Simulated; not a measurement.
# V_K-H (0) in a 54-atom cell of K2TiF6 (P-3m1), part 2 of 2

How does the lattice of K2TiF6 (P-3m1) respond to V_K-H at charge 0, and which states lie at the filling edge? The model is a cell of 54 host atoms with 1 K taken out and 1 H put in.

Plane-wave PAW DFT, r2SCAN; relaxation and single points of a defect supercell.

So far. Step 2 (Relaxation, r2SCAN): Among the atoms that came to bonding distance: F47–H54 1.18 Å (from 2.61).

### 3. Single point on the relaxed structure

Level of this step: plane-wave PAW DFT, r2SCAN; single point of a neutral defect supercell on the structure relaxed with r2SCAN; PAW set soft_1.

This run also reports how far each state near the gap is spread.

Contents of q0.point/input.yaml:

```yaml
crystal:
  checkpoint: "../q0.relax_smeared.run"
  host: checkpoint
basis:
  ecutwfc: 500
  xc_grid: 2
hamiltonian:
  xc: r2scan
  pseudopotentials: { kind: paw, paw: { folder: soft_1 } }
kpoints:
  mp_grid: { grid: [1, 1, 1] }
scf:
  occupations: { method: fermi_dirac, width: 0.01 }
  max_iter: 60
output:
  forces: true
  eigenvalues: true
  charged_corrections:
    epsilon: [2.35, 2.35, 2.3]
    static_epsilon: [9.48, 9.48, 10.72]
    defect_position: [0.666667, 0.666667, 0.649848]
  eigenstates: { localisation: true }
  populations: true
  band_densities: [{ bands: [v1, v1] }, { bands: [c1, c1] }]
  write_density: true
  write_potential: true
  volumetric_format: npy
checkpoint:
  read: "../q0.relax_smeared.run"
  write: "../q0.point.run"
  compress: false
  write_wavefunctions: false
  write_every: 100000
```

Launch:

```sh
dft run input.yaml --threads 4 --pin off --max-ram 11304MiB --backend cpu --events-out ev --progress --plain --runs-dir out
```

Numbers of over 12 decimals in the logs are rounded to 6 here.

The program printed:

```text
[...]
crystal.checkpoint: the structure is that of <dir>, a `relax` run, at its step 16: its result, under r2scan at a charge of 0 e; 54 atoms read, 0 with a starting moment; crystal.structure_sha256 for this input is
[...]
Crystal: 54 atoms, lattice volume = 777.746 Å³
Basis set: ecut = 500 eV, 19761 PW (Γ), exchange–correlation on 150×150×144 points (8 copies of the dense FFT grid, shifted against one another)
Bands: 266, of which v1, the nominal top of the filled ones, is band 212 counted from 1 (211 counted from 0)
Symmetry: 1 space group operations
[...]
k-points: 1
[...]
SCF iter   1: F=—  HF=-61243.197338 eV  |F-HF|=—  |Δ(HF+E_count)|=         —  Δρ=1.67e-6  dr2=3.15e-8  dr2_τ=1.61e-9  ethr=2.35e-11  ⟨swp⟩=3.0  Hψ=662  notcnv=0
[...]
SCF iter   2: F=-61243.197338 eV  HF=-61243.197338 eV  |F-HF|=2.42e-9  |Δ(HF+E_count)|=   2.26e-9  Δρ=1.07e-6  dr2=1.59e-8  dr2_τ=6.30e-10  ethr=7.44e-12  ⟨swp⟩=7.0  Hψ=1265  notcnv=0
SCF 1 converged in 2 iterations: F = -61243.197338 eV  dr2 = 1.59e-8
[...]
WARN: The input density's exchange-correlation potential varies sharply where the density is thin. Do not read a vacuum level from v_tot or v_xc, or from such a field of the output density. [...]
SCF converged after 2 iterations
Free energy (F): -61243.197338 eV
[...]
Internal energy: -61243.197338 eV  (E = F + TS)
E sigma→0 (E₀):  -61243.197338 eV
Fermi energy:    3.439743 eV
[...]
--- Forces (eV/Å), atoms counted from 1 ---
  atom   1  K     -0.00076836    -0.00655212     0.00284975
  atom   2  K      0.00217500     0.00050252     0.00058186
  [... 15 atoms left out ...]
  atom  18  F     -0.00145138    -0.00052990    -0.00056261
  [... 18 atoms left out ...]
  atom  37  F     -0.00149721    -0.00020007     0.00027804
  [... 3 atoms left out ...]
  atom  41  F     -0.00152989     0.00062513     0.00524722
  [... 2 atoms left out ...]
  atom  44  F      0.00086272     0.00031931     0.00151100
  [... 1 atom left out ...]
  atom  46  F      0.00034623    -0.00099868     0.00014296
  atom  47  F      0.00327683     0.00631111     0.00057073
  [... 2 atoms left out ...]
  atom  50  F      0.00021669     0.00030737    -0.00080192
  atom  51  F     -0.00216725     0.00247415    -0.00092041
  atom  52  F     -0.00130579     0.00098540    -0.00025084
  [... 1 atom left out ...]
  atom  54  H      0.00126951     0.00632052    -0.00632877
  max |Σ_I F_I| component: 2.43e-3 eV/Å
--- Band table (eV) ---
[...]
--- Löwdin populations: 54 sites ---
  site symbol       q [e]
     0      K      8.1462
     1      K      8.1460
  [... 15 atoms left out ...]
    17      F      7.5302
  [... 18 atoms left out ...]
    36      F      7.5207
  [... 3 atoms left out ...]
    40      F      7.4793
  [... 2 atoms left out ...]
    43      F      7.5216
  [... 1 atom left out ...]
    45      F      7.5284
    46      F      7.4950
  [... 2 atoms left out ...]
    49      F      7.5309
    50      F      7.5258
    51      F      7.5255
  [... 1 atom left out ...]
    53      H      0.5383
  spilling = 0.002712 (of n_electrons = 424.000000)
--- Band densities, each state counted as filled ---
  window                                       electrons  max residual (eV)  cut levels
  bands: [v1, v1]                               2.000000             1.5e-9           0
  bands: [c1, c1]                               2.000000             2.5e-5           0
```

The job ended after 8.1 s (4 threads of Arm Neoverse V1, shared host; peak memory 1.2 GiB; 30 s of CPU time).

From eigenstates.tsv, first k-point; energies on the run's zero. The participation number counts the atoms that a state is spread over, of 54; bands count from 0.

```
spin  band  energy (eV)  occupation  participation  largest share on  share
both   206        0.824        2.00           10.5               F19   0.18
both   207        0.847        2.00           10.5               F13   0.18
both   208        0.901        2.00            9.1               F16   0.21
both   209        0.932        2.00           13.2               F45   0.13
both   210        0.952        2.00           12.4               F10   0.14
both   211        0.973        2.00            9.4               F13   0.21
both   212        5.906        0.00            1.8               Ti9   0.74
both   213        5.937        0.00            2.0               Ti9   0.71
both   214        6.012        0.00            2.0              Ti35   0.69
both   215        6.032        0.00            2.6              Ti35   0.58
both   216        6.067        0.00            2.6               Ti9   0.57
```

Under r2SCAN at the zone centre alone, the highest filled state is spread over 9 of 54 atoms, and the lowest empty one, 4.93 eV above it, is spread over 2 of 54 atoms.

Valence electrons by atom (Löwdin), nearest atoms first, with the excess over far atoms of the same element, which can also hold differences between inequivalent host sites (the log counts sites from 0):

```
atom  distance from the centre (Å)  electrons  excess
 H54                          2.33      0.538       -
 F47                          2.62      7.495  -0.041
 F41                          2.62      7.479  -0.057
 F37                          2.88      7.521  -0.015
 F44                          2.89      7.522  -0.014
 F50                          2.93      7.531  -0.005
 F51                          2.94      7.526  -0.010
 F52                          2.99      7.525  -0.010
```

Smooth density of the highest filled band in the ac plane at fractional y = 0.667, through the centre, with atoms of K and Ti and F within 0.45 Å of it.

Values in units of 1e-2 Å⁻³, 13 rows by 16 columns, each cell a mean:
```
0.0 0.0 0.0 0.0 0.0 0.0 0.0 0.0 0.0 0.0 0.0 0.0 0.0 0.0 0.0 0.0
0.0 0.0 0.0 0.0 0.0 0.0 0.0 0.0 0.0 0.0 0.0 0.0 0.0 0.0 0.0 0.0
0.0 0.0 0.0 0.0 0.0 0.0 0.0 0.0 0.0 0.0 0.0 0.0 0.0 0.0 0.0 0.0
0.0 0.0 0.4 0.5 0.1 0.0 0.0 0.0 0.0 0.0 0.0 0.0 0.0 0.0 0.0 0.0
0.0 0.3 7.6 4.9 0.2 0.0 0.0 0.0 0.0 0.0 0.0 0.0 0.0 0.0 0.0 0.0
0.0 0.8 8.4 1.8 0.0 0.0 0.0 0.0 0.0 0.0 0.0 0.0 0.0 0.0 0.0 0.0
0.0 0.1 0.3 0.1 0.0 0.0 0.0 0.1 0.1 0.0 0.0 0.0 0.0 0.0 0.0 0.0
0.0 0.0 0.0 0.0 0.0 0.0 0.1 2.7 1.8 0.1 0.0 0.0 0.0 0.0 0.0 0.0
0.0 0.0 0.0 0.0 0.0 0.0 0.1 1.4 0.4 0.0 0.0 0.0 0.0 0.0 0.0 0.0
0.0 0.0 0.0 0.0 0.0 0.0 0.0 0.0 0.0 0.0 0.0 0.0 0.0 0.0 0.0 0.0
0.0 0.0 0.0 0.0 0.0 0.0 0.0 0.0 0.0 0.0 0.0 0.0 0.0 0.0 0.0 0.0
0.0 0.0 0.2 0.1 0.0 0.0 0.0 0.0 0.0 0.0 0.0 0.0 0.0 0.0 0.0 0.0
0.0 0.0 0.0 0.0 0.0 0.0 0.0 0.0 0.0 0.0 0.0 0.0 0.0 0.0 0.0 0.0
```
Columns run along a (9.9 Å), rows up along c (9.2 Å). Atoms in or near the plane, at fractional coordinates: K at (0.00, 0.35), K at (0.67, 0.15), Ti at (0.33, 0.01), F at (0.48, 0.39), F at (0.17, 0.12), K at (0.01, 0.86), Ti at (0.33, 0.50), F at (0.49, 0.90), F at (0.16, 0.62).

Smooth density of the lowest empty band in the ac plane at fractional y = 0.667, through the centre, with atoms of K and Ti and F within 0.45 Å of it.

Ten steps, logarithmic in the rise over the least value, from '0' (-0.07 × 1e-3 Å⁻³) to '9' (3.14 × 1e-3 Å⁻³), each cell a mean:
```
3222223699632222222133455554
2222234688522322222334444432
4322223455432232222344443323
3322222333322222222344443223
3332222222222222222234433222
2322222222222222222223332222
2222222222222222222222222222
2222222222222222222222222222
2222222222222222222222222222
2222222222222222222222222222
2222222222322222222222222222
2222222223222222222222222222
2222222233222222222222222222
3222222222222222222222222222
3322222222222222222222222233
4322222222222222222222222245
4322222222222222222222222234
2222222222222222222222222222
2222222222222222232222222333
3222222223332222233222222233
2222322235543222222222344332
2222322248864322222223456653
3222222359974222222133467765
3322222389842222222033456665
```
Columns run along a (9.9 Å), rows up along c (9.2 Å). Atoms in or near the plane, at fractional coordinates: K at (0.00, 0.35), K at (0.67, 0.15), Ti at (0.33, 0.01), F at (0.48, 0.39), F at (0.17, 0.12), K at (0.01, 0.86), Ti at (0.33, 0.50), F at (0.49, 0.90), F at (0.16, 0.62).

Electrostatic potential energy in the ac plane at fractional y = 0.667, through the centre, with atoms of K and Ti and F within 0.45 Å of it. With pseudopotentials it is smooth inside the atoms' cores, unlike the true potential.

Ten even steps from '_' (-41 eV) to '@' (11 eV), each cell a mean:
```
##%%%%@@@@@@##--______--**++**%%@@@@@@@@@@@@@@@@@@@@%%%%
--==##%%@@@@%%**==::--**==__..++@@@@@@@@@@@@@@@@@@%%**==
__..++%%@@@@@@%%%%##%%%%==____==@@@@@@@@@@@@@@@@@@##==__
____==%%@@@@@@@@@@@@@@@@##====%%@@@@@@@@@@@@@@@@@@##--__
..--**%%@@@@@@@@@@@@@@@@@@@@@@@@@@@@@@@@@@@@@@@@@@%%++::
**##%%@@@@@@@@@@@@@@@@@@@@@@@@@@@@@@@@@@@@@@@@@@@@@@%%##
%%@@@@@@@@@@@@@@@@@@@@@@@@@@@@@@@@@@@@@@@@@@@@@@@@@@@@%%
@@@@@@%%++++%%@@@@@@@@@@@@@@@@@@@@@@@@@@@@@@@@@@@@@@@@@@
@@@@@@==____==%%%%%%%%@@@@@@@@@@@@@@@@@@@@@@@@@@@@@@@@@@
@@@@@@==____==##++==++##%%@@@@@@@@@@@@@@@@@@@@@@@@@@@@@@
@@@@@@%%++++**==..__..==##@@@@@@@@@@@@@@@@@@@@@@@@@@@@@@
@@@@@@@@@@%%**::______::##@@@@@@@@@@@@@@@@@@@@@@@@@@@@@@
##%%@@@@@@%%##--______--####%%@@@@@@@@@@@@@@@@@@@@@@%%%%
--++##%%@@@@%%**--::--**==..--##@@@@@@@@@@@@@@@@@@%%**==
__..++%%@@@@@@%%########::____++@@@@@@@@@@@@@@@@@@##--__
__..++%%@@@@@@@@@@@@@@%%++::--##@@@@@@@@@@@@@@@@%%##::__
..--**%%@@@@@@@@@@@@@@@@@@%%%%@@@@@@@@@@@@@@@@@@@@##==::
**##%%@@@@@@@@@@@@@@@@@@@@@@@@@@%%%%####%%@@@@@@@@%%##**
%%@@@@@@@@@@@@@@@@@@@@@@@@@@@@@@##==::::++%%@@@@@@@@@@%%
@@@@@@%%++==##@@@@@@@@@@@@@@@@%%++..____::**%%@@@@@@@@@@
@@@@@@++____--%%%%%%%%%%@@@@@@%%++..____::**%%@@@@@@@@@@
@@@@@@++____--**++--==##%%@@@@%%##==::::++%%@@@@@@@@@@@@
@@@@@@%%++++**==..____--##%%@@@@%%######%%%%@@@@@@@@@@@@
@@@@@@@@@@%%##::______::**%%@@@@@@@@@@@@@@@@@@@@@@@@@@@@
```
Columns run along a (9.9 Å; values clipped at the 3rd and 97th percentile), rows up along c (9.2 Å). Atoms in or near the plane, at fractional coordinates: K at (0.00, 0.35), K at (0.67, 0.15), Ti at (0.33, 0.01), F at (0.48, 0.39), F at (0.17, 0.12), K at (0.01, 0.86), Ti at (0.33, 0.50), F at (0.49, 0.90), F at (0.16, 0.62).

### 4. Summary of results

* charge: 0
* total moment: none, the run has no spin polarisation
* energy gained in the first finished relaxation of this state as set up: 2.07 eV, from the start as set up
* largest displacement from the places given at the start: 1.23 Å
* atoms nearest to the centre: H 2.33, F 2.62, F 2.62, F 2.88, F 2.89, F 2.93, F 2.94, F 2.99 Å
* highest filled state at the first k-point: spread over 9 of 54 atoms
* lowest empty state at the first k-point: 4.93 eV above it, spread over 2 of 54 atoms

At charge 0 the cell relaxes by 2.07 eV from its start (a figure that depends in part on that start) in its first finished relaxation; after the last one (r2SCAN) atoms stand up to 1.23 Å from the places given at the start; at the first k-point the highest filled state is spread over 9 of 54 atoms and the lowest empty one lies 4.93 eV above it. The energy fell by 2.070 eV from the randomly displaced start; against the sites as typed, H54 ends farthest off, by 1.23 Å, once the mean shift is taken out. Keep in mind: sampling at the zone centre alone can move energies of charged and open-shell states by tenths of an eV or more in cells of this size; r2SCAN makes the gap too small and tends to spread out bound carriers.

[Logs are printed without paths, hosts, clocks, repeated set-up lines and the standing remarks that a program may print on its own settings, such as how far it seeks lower states.]

[Hosts, paths, dates, database ids (printed as entryN), source tags and the programs' standing remarks are cut or masked in the printed files.]

[A defect's name tells the site on which it was built; relaxed atoms can leave that site.]

[For some hosts the program warned that the k-mesh of the response run may be too coarse for force constants and the static dielectric constant; such warnings are not shown here.]
